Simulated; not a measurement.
# Where Si_N puts its levels in the gap of GaN (P6_3mc)

Charge states of Si_N in GaN (P6_3mc), set against the band edges. Model: a cell of 72 host atoms with 1 N taken out and 1 Si put in.

Method: place-levels on r2SCAN runs: charge-transition levels and formation energies with image-charge correction and potential alignment at the atomic sites; PAW set soft_1.

**Measured values to reproduce.**

“Thermoelectric Properties of GaN with Carrier Concentration Modulation: An Experimental and Theoretical Investigation” (2020, arxiv:2008.11387) quotes from earlier work for GaN, wurtzite (bulk crystal): band gap (direct gap at Gamma, literature experimental value) 3.4 eV [Rounded literature gap quoted in passing in the theory part; sample, method and …].

## 1. Starting point

The cell holds 72 atoms: 36 Ga, 35 N and 1 Si. Its edges and angles: a = 9.550 Å, b = 9.550 Å, c = 10.368 Å, α = 90.0°, β = 90.0°, γ = 120.0°. It derives from GaN (space group P6_3mc). Nearest the centre at fractional (0.556, 0.444, 0.438): Si35 at 0.00 Å, Ga26 at 1.95 Å, Ga58 at 1.95 Å, Ga34 at 1.95 Å, Ga33 at 1.95 Å, N28 at 3.18 Å, N32 at 3.18 Å, N60 at 3.18 Å.

As a file:

```xyz
72
Lattice="9.5498 0.0000 0.0000 -4.7749 8.2704 0.0000 0.0000 0.0000 10.3677" Properties=species:S:1:pos:R:3 pbc="T T T"
Ga    1.5916    0.9189    2.5873
Ga    0.0000    1.8379    5.1792
N     1.5916    0.9189    4.5405
N     0.0000    1.8379    1.9486
Ga    1.5916    0.9189    7.7711
Ga    0.0000    1.8379   10.3630
N     1.5916    0.9189    9.7243
N     0.0000    1.8379    7.1324
Ga    0.0000    3.6757    2.5873
Ga   -1.5916    4.5947    5.1792
N     0.0000    3.6757    4.5405
N    -1.5916    4.5947    1.9486
Ga    0.0000    3.6757    7.7711
Ga   -1.5916    4.5947   10.3630
N     0.0000    3.6757    9.7243
N    -1.5916    4.5947    7.1324
Ga   -1.5916    6.4325    2.5873
Ga   -3.1833    7.3515    5.1792
N    -1.5916    6.4325    4.5405
N    -3.1833    7.3515    1.9486
Ga   -1.5916    6.4325    7.7711
Ga   -3.1833    7.3515   10.3630
N    -1.5916    6.4325    9.7243
N    -3.1833    7.3515    7.1324
Ga    4.7749    0.9189    2.5873
Ga    3.1833    1.8379    5.1792
N     4.7749    0.9189    4.5405
N     3.1833    1.8379    1.9486
Ga    4.7749    0.9189    7.7711
Ga    3.1833    1.8379   10.3630
N     4.7749    0.9189    9.7243
N     3.1833    1.8379    7.1324
Ga    3.1833    3.6757    2.5873
Ga    1.5916    4.5947    5.1792
Si    3.1833    3.6757    4.5405
N     1.5916    4.5947    1.9486
Ga    3.1833    3.6757    7.7711
Ga    1.5916    4.5947   10.3630
N     3.1833    3.6757    9.7243
N     1.5916    4.5947    7.1324
Ga    1.5916    6.4325    2.5873
Ga    0.0000    7.3515    5.1792
N     1.5916    6.4325    4.5405
N     0.0000    7.3515    1.9486
Ga    1.5916    6.4325    7.7711
Ga    0.0000    7.3515   10.3630
N     1.5916    6.4325    9.7243
N     0.0000    7.3515    7.1324
Ga    7.9582    0.9189    2.5873
Ga    6.3665    1.8379    5.1792
N     7.9582    0.9189    4.5405
N     6.3665    1.8379    1.9486
Ga    7.9582    0.9189    7.7711
Ga    6.3665    1.8379   10.3630
N     7.9582    0.9189    9.7243
N     6.3665    1.8379    7.1324
Ga    6.3665    3.6757    2.5873
Ga    4.7749    4.5947    5.1792
N     6.3665    3.6757    4.5405
N     4.7749    4.5947    1.9486
Ga    6.3665    3.6757    7.7711
Ga    4.7749    4.5947   10.3630
N     6.3665    3.6757    9.7243
N     4.7749    4.5947    7.1324
Ga    4.7749    6.4325    2.5873
Ga    3.1833    7.3515    5.1792
N     4.7749    6.4325    4.5405
N     3.1833    7.3515    1.9486
Ga    4.7749    6.4325    7.7711
Ga    3.1833    7.3515   10.3630
N     4.7749    6.4325    9.7243
N     3.1833    7.3515    7.1324
```

The host's dielectric constants go in as inputs: (5.83, 5.83, 6.02) for the electrons alone, (10.10, 10.10, 11.19) with the ions, computed on the host (DFPT, PBEsol, on the r2SCAN cell), and a cell off the functional's own equilibrium shifts the ionic part.

The cell's shortest repeat is 9.5 Å.

## 2. Charge states

Levels follow from differences of total energies between charge states, each relaxed by itself.

Each atom starts 0.05 Å or so off its site in a random direction: a symmetric start keeps its symmetry, and would miss off-centre moves and Jahn–Teller distortions. Forces are taken at one point at (¼, ¼, ¼). The cell holds 1 electron more than the neutral one, with a uniform background that keeps it neutral on the whole.

The sampling was tested on the host first: at the k-points planned (1x1x1 shifted 0.25 0.25 0.25) its energy lies -0.023 eV an atom from the dense-mesh value, a large miss, so this sampling is coarse for the host.

One of the inputs; charge, spin and start change from state to state.

qm1.relax/input.yaml

```yaml
crystal:
  lattice:
    - [9.54981763, 0.0, 0.0]
    - [-4.77490882, 8.27038467, 0.0]
    - [0.0, 0.0, 10.36766323]
  atoms:
    - { symbol: Ga, position: [0.22222222, 0.11111111, 0.24955312] }
    - { symbol: Ga, position: [0.11111111, 0.22222222, 0.49955312] }
    - { symbol: "N", position: [0.22222222, 0.11111111, 0.43794688] }
    - { symbol: "N", position: [0.11111111, 0.22222222, 0.18794688] }
    - { symbol: Ga, position: [0.22222222, 0.11111111, 0.74955312] }
    - { symbol: Ga, position: [0.11111111, 0.22222222, 0.99955312] }
    - { symbol: "N", position: [0.22222222, 0.11111111, 0.93794688] }
    - { symbol: "N", position: [0.11111111, 0.22222222, 0.68794688] }
    - { symbol: Ga, position: [0.22222222, 0.44444444, 0.24955312] }
    - { symbol: Ga, position: [0.11111111, 0.55555556, 0.49955312] }
    - { symbol: "N", position: [0.22222222, 0.44444444, 0.43794688] }
    - { symbol: "N", position: [0.11111111, 0.55555556, 0.18794688] }
    - { symbol: Ga, position: [0.22222222, 0.44444444, 0.74955312] }
    - { symbol: Ga, position: [0.11111111, 0.55555556, 0.99955312] }
    - { symbol: "N", position: [0.22222222, 0.44444444, 0.93794688] }
    - { symbol: "N", position: [0.11111111, 0.55555556, 0.68794688] }
    - { symbol: Ga, position: [0.22222222, 0.77777778, 0.24955312] }
    - { symbol: Ga, position: [0.11111111, 0.88888889, 0.49955312] }
    - { symbol: "N", position: [0.22222222, 0.77777778, 0.43794688] }
    - { symbol: "N", position: [0.11111111, 0.88888889, 0.18794688] }
    - { symbol: Ga, position: [0.22222222, 0.77777778, 0.74955312] }
    - { symbol: Ga, position: [0.11111111, 0.88888889, 0.99955312] }
    - { symbol: "N", position: [0.22222222, 0.77777778, 0.93794688] }
    - { symbol: "N", position: [0.11111111, 0.88888889, 0.68794688] }
    - { symbol: Ga, position: [0.55555556, 0.11111111, 0.24955312] }
    - { symbol: Ga, position: [0.44444444, 0.22222222, 0.49955312] }
    - { symbol: "N", position: [0.55555556, 0.11111111, 0.43794688] }
    - { symbol: "N", position: [0.44444444, 0.22222222, 0.18794688] }
    - { symbol: Ga, position: [0.55555556, 0.11111111, 0.74955312] }
    - { symbol: Ga, position: [0.44444444, 0.22222222, 0.99955312] }
    - { symbol: "N", position: [0.55555556, 0.11111111, 0.93794688] }
    - { symbol: "N", position: [0.44444444, 0.22222222, 0.68794688] }
    - { symbol: Ga, position: [0.55555556, 0.44444444, 0.24955312] }
    - { symbol: Ga, position: [0.44444444, 0.55555556, 0.49955312] }
    - { symbol: Si, position: [0.55555556, 0.44444444, 0.43794688] }
    - { symbol: "N", position: [0.44444444, 0.55555556, 0.18794688] }
    - { symbol: Ga, position: [0.55555556, 0.44444444, 0.74955312] }
    - { symbol: Ga, position: [0.44444444, 0.55555556, 0.99955312] }
    - { symbol: "N", position: [0.55555556, 0.44444444, 0.93794688] }
    - { symbol: "N", position: [0.44444444, 0.55555556, 0.68794688] }
    - { symbol: Ga, position: [0.55555556, 0.77777778, 0.24955312] }
    - { symbol: Ga, position: [0.44444444, 0.88888889, 0.49955312] }
    - { symbol: "N", position: [0.55555556, 0.77777778, 0.43794688] }
    - { symbol: "N", position: [0.44444444, 0.88888889, 0.18794688] }
    - { symbol: Ga, position: [0.55555556, 0.77777778, 0.74955312] }
    - { symbol: Ga, position: [0.44444444, 0.88888889, 0.99955312] }
    - { symbol: "N", position: [0.55555556, 0.77777778, 0.93794688] }
    - { symbol: "N", position: [0.44444444, 0.88888889, 0.68794688] }
    - { symbol: Ga, position: [0.88888889, 0.11111111, 0.24955312] }
    - { symbol: Ga, position: [0.77777778, 0.22222222, 0.49955312] }
    - { symbol: "N", position: [0.88888889, 0.11111111, 0.43794688] }
    - { symbol: "N", position: [0.77777778, 0.22222222, 0.18794688] }
    - { symbol: Ga, position: [0.88888889, 0.11111111, 0.74955312] }
    - { symbol: Ga, position: [0.77777778, 0.22222222, 0.99955312] }
    - { symbol: "N", position: [0.88888889, 0.11111111, 0.93794688] }
    - { symbol: "N", position: [0.77777778, 0.22222222, 0.68794688] }
    - { symbol: Ga, position: [0.88888889, 0.44444444, 0.24955312] }
    - { symbol: Ga, position: [0.77777778, 0.55555556, 0.49955312] }
    - { symbol: "N", position: [0.88888889, 0.44444444, 0.43794688] }
    - { symbol: "N", position: [0.77777778, 0.55555556, 0.18794688] }
    - { symbol: Ga, position: [0.88888889, 0.44444444, 0.74955312] }
    - { symbol: Ga, position: [0.77777778, 0.55555556, 0.99955312] }
    - { symbol: "N", position: [0.88888889, 0.44444444, 0.93794688] }
    - { symbol: "N", position: [0.77777778, 0.55555556, 0.68794688] }
    - { symbol: Ga, position: [0.88888889, 0.77777778, 0.24955312] }
    - { symbol: Ga, position: [0.77777778, 0.88888889, 0.49955312] }
    - { symbol: "N", position: [0.88888889, 0.77777778, 0.43794688] }
    - { symbol: "N", position: [0.77777778, 0.88888889, 0.18794688] }
    - { symbol: Ga, position: [0.88888889, 0.77777778, 0.74955312] }
    - { symbol: Ga, position: [0.77777778, 0.88888889, 0.99955312] }
    - { symbol: "N", position: [0.88888889, 0.77777778, 0.93794688] }
    - { symbol: "N", position: [0.77777778, 0.88888889, 0.68794688] }
  host:
    repeats: [3, 3, 2]
    atoms:
      - { symbol: Ga, position: [0.66666667, 0.33333333, 0.49910624] }
      - { symbol: Ga, position: [0.33333333, 0.66666667, 0.99910624] }
      - { symbol: "N", position: [0.66666667, 0.33333333, 0.87589376] }
      - { symbol: "N", position: [0.33333333, 0.66666667, 0.37589376] }
total_charge: -1
basis:
  ecutwfc: 500
  xc_grid: 2
hamiltonian:
  xc: r2scan
  pseudopotentials: { kind: paw, paw: { folder: soft_1 } }
kpoints:
  mp_grid: { grid: [1, 1, 1], shift: [0.25, 0.25, 0.25] }
scf:
  occupations: { method: fixed }
  max_iter: 60
output:
  forces: true
  charged_corrections:
    epsilon: [5.83, 5.83, 6.02]
    static_epsilon: [10.1, 10.1, 11.19]
    defect_position: [0.555556, 0.444444, 0.437947]
relax:
  f_tol: 0.02
  max_steps: 80
  random_displacement: { amplitude: 0.05, seed: 6162 }
checkpoint:
  write: "../qm1.relax.run"
  compress: false
  write_wavefunctions: true
  write_every: 100000
```

Command:

```
dft run input.yaml --threads 4 --pin off --max-ram 15073MiB --backend cpu --events-out ev --progress --plain --runs-dir out
```

The relaxed structure is kept and the sampling changed to a 2×2×2 shifted mesh.

The run of this state that the levels use, under r2SCAN:

qm1.point/input.yaml

```yaml
crystal:
  checkpoint: "../qm1.relax.run"
  host: checkpoint
total_charge: -1
basis:
  ecutwfc: 500
  xc_grid: 2
hamiltonian:
  xc: r2scan
  pseudopotentials: { kind: paw, paw: { folder: soft_1 } }
kpoints:
  mp_grid: { grid: [2, 2, 2], shift: [0.5, 0.5, 0.5] }
scf:
  occupations: { method: fermi_dirac, width: 0.01 }
  max_iter: 60
output:
  forces: true
  eigenvalues: true
  charged_corrections:
    epsilon: [5.83, 5.83, 6.02]
    static_epsilon: [10.1, 10.1, 11.19]
    defect_position: [0.555556, 0.444444, 0.437947]
  eigenstates: { localisation: true }
  populations: true
  band_densities: [{ bands: [v1, v1] }, { bands: [c1, c1] }]
  write_density: true
  write_potential: true
  volumetric_format: npy
  elf: true
checkpoint:
  read: "../qm1.relax.run"
  write: "../qm1.point.run"
  compress: false
  write_wavefunctions: false
  write_every: 100000
```

Relaxations under r2SCAN at one point at (¼, ¼, ¼); times on 4 threads of Intel Xeon 6975P-C (Granite Rapids), shared host:

```tsv
charge	moment (μB)	occupations	outcome	steps	largest displacement against the far atoms (Å)	time
−1	0	fixed	converged	6	0.28	3 min
0	1	fixed	converged	7	0.32	7.1 min
+1	0	fixed	not converged	-	-	1.7 min
+1	0	fermi-dirac	converged	10	0.38	4.6 min
+1	2	fixed	converged	7	0.43	7 min
```

Single points under r2SCAN at a 2×2×2 shifted mesh; times on 4 threads of Intel Xeon 6975P-C (Granite Rapids), shared host:

```tsv
charge	moment (μB)	occupations	outcome	time
−1	0	fermi-dirac	converged	2.4 min
0	1	fermi-dirac	converged	7 min
+1	0	fermi-dirac	converged	2.8 min
+1	2	fermi-dirac	converged	7.9 min
```

Distances (Å) from Si35 to the nearest atoms after relaxation with r2SCAN:

```tsv
charge	moment (μB)	1.	2.	3.	4.	5.	6.
−1	0	Ga 2.17	Ga 2.17	Ga 2.17	Ga 2.19	Ga 3.20	N 3.25
0	1	Ga 2.21	Ga 2.21	Ga 2.21	Ga 2.26	N 3.21	N 3.21
+1	0	Ga 2.23	Ga 2.25	Ga 2.26	Ga 2.29	N 3.11	N 3.18
+1	2	Ga 2.23	Ga 2.23	Ga 2.30	Ga 2.32	N 3.20	N 3.21
```

(Continued in part 2 of 2.)

[Logs are printed without paths, hosts, clocks, repeated set-up lines and the standing remarks that a program may print on its own settings, such as how far it seeks lower states.]

[Hosts, paths, dates, database ids (printed as entryN), source tags and the programs' standing remarks are cut or masked in the printed files.]

[Where a table of states has a column of steps, it counts the stored structures, which are thinned; the runs took as many ionic steps or more.]

[A defect's name tells the site on which it was built; relaxed atoms can leave that site.]

[For some hosts the program warned that the k-mesh of the response run may be too coarse for force constants and the static dielectric constant; such warnings are not shown here.]
